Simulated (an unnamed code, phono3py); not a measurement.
# CeO2: kappa at 300 K against mesh points along each axis, fitted and tested on a withheld row

System: CeO2, 1 Ce and 2 O in the cell, space group Fm-3m. Cell as run: a = 3.817, b = 3.817, c = 3.817 Å, angles 60.0, 60.0, 60.0°, 3 atoms. From the study “Scattering channels in CeO2 (Fm-3m), one at a time”.

Method: DFT PBEsol, scalar-relativistic, plane waves, PAW (phono3py 4.10.0). The last step of the mesh series (23 to 29) moves κ at 300 K by +1.9 %, while the coarsest mesh gives 70 % of the densest value. A measured thermal conductivity near room temperature is 10.8 W/m/K (arXiv:1611.05481); the calculated 15.6 W/m/K differs by +44 %. Four-phonon, defect and boundary scattering, which are left out, would lower the calculated value; thermal expansion is left out too.

Results; the value marked ? is withheld:

```csv
mesh points along each axis,kappa at 300 K (W/m/K)
5,11.43
7,13.40
11,?
13,15.02
19,15.77
23,16.11
29,16.42
```

**Question.** Fit the rows given and predict the kappa at 300 K at mesh points along each axis = 11.

**Law.** Long-wave acoustic modes are sampled better as the mesh grows, and once it is fine enough the error, of either sign, shrinks roughly as 1/N, with N the points along one axis; the coarsest meshes are left out. In symbols, κ = c0 + c1 (10/N), with kappa at 300 K in W/m/K.

**Fit.** Least squares on 4 rows: the means are 0.51879 for 10/N and 15.83 for the value; the sums about the means are Sxx = 0.100097 and Sxy = -0.329467. So c1 = Sxy/Sxx = -3.2915 and c0 = 15.83 − c1 × 0.51879 = 17.5376.

```csv
mesh points along each axis,10/N,computed,fit,computed − fit
13,0.76923,15.02,15.006,0.014
19,0.52632,15.77,15.805,-0.035
23,0.43478,16.11,16.107,0.003
29,0.34483,16.42,16.403,0.017
```

The intercept, 17.5 W/(m K), estimates κ on an infinitely fine mesh; it is a rough extrapolation, since κ also wobbles from mesh to mesh.

**Prediction.** At mesh points along each axis = 11, 10/N = 0.90909, so the law predicts 14.545 W/m/K. The computed value is 14.79 W/m/K, 0.245 above the prediction (1.7 % of it). The row lies beyond the fitted rows, so this is an extrapolation. The miss is 12 times the rms residual of the fit, 0.021.

So the prediction fails: the law follows the fitted rows but not this one.

Wall times in the study that this comes from, which may hold more runs than are used here (PBEsol, CeO2), all on 16 threads of Arm Neoverse N1, shared host:

| program | run | atoms | k-mesh | cutoff | q-mesh | supercell | third-order supercell | dense mesh | runs | wall time |
| --- | --- | --- | --- | --- | --- | --- | --- | --- | --- | --- |
| unnamed code | SCF | 3 | 6×6×6 | 420 eV | – | – | – | – | 1 | 0.61 s |
| unnamed code | cell relaxation | 3 | 10×10×10 | 420 eV | – | – | – | – | 1 | 2.5 s |
| unnamed code | cell relaxation | 3 | 12×12×12 | 420 eV | – | – | – | – | 1 | 2.7 s |
| unnamed code | finite-displacement phonons and thermal conductivity | 3 in the unit cell | 6×6×6 | 420 eV | 6×6×6 | – | 3×3×3 | 19×19×19 | 1 | 29 min |
| phono3py | three-phonon scattering from given force constants | 3 in the unit cell | – | – | – | 6×6×6 | 3×3×3 | 19×19×19 | 3 | 84 to 86 s each |
| phono3py | three-phonon scattering from given force constants | 3 in the unit cell | – | – | – | 6×6×6 | 3×3×3 | 13×13×13 | 1 | 17 s |
| phono3py | three-phonon scattering from given force constants | 3 in the unit cell | – | – | – | 6×6×6 | 3×3×3 | 23×23×23 | 1 | 4.4 min |
| phono3py | three-phonon scattering from given force constants | 3 in the unit cell | – | – | – | 6×6×6 | 3×3×3 | 29×29×29 | 1 | 16 min |

[Logs are printed without paths, hosts, clocks, repeated set-up lines and the standing remarks that a program may print on its own settings, such as how far it seeks lower states.]

[Hosts, paths, dates, database ids (printed as entryN), source tags and the programs' standing remarks are cut or masked in the printed files.]

[A step with changed settings may run another functional than the one named; its input shows which.]
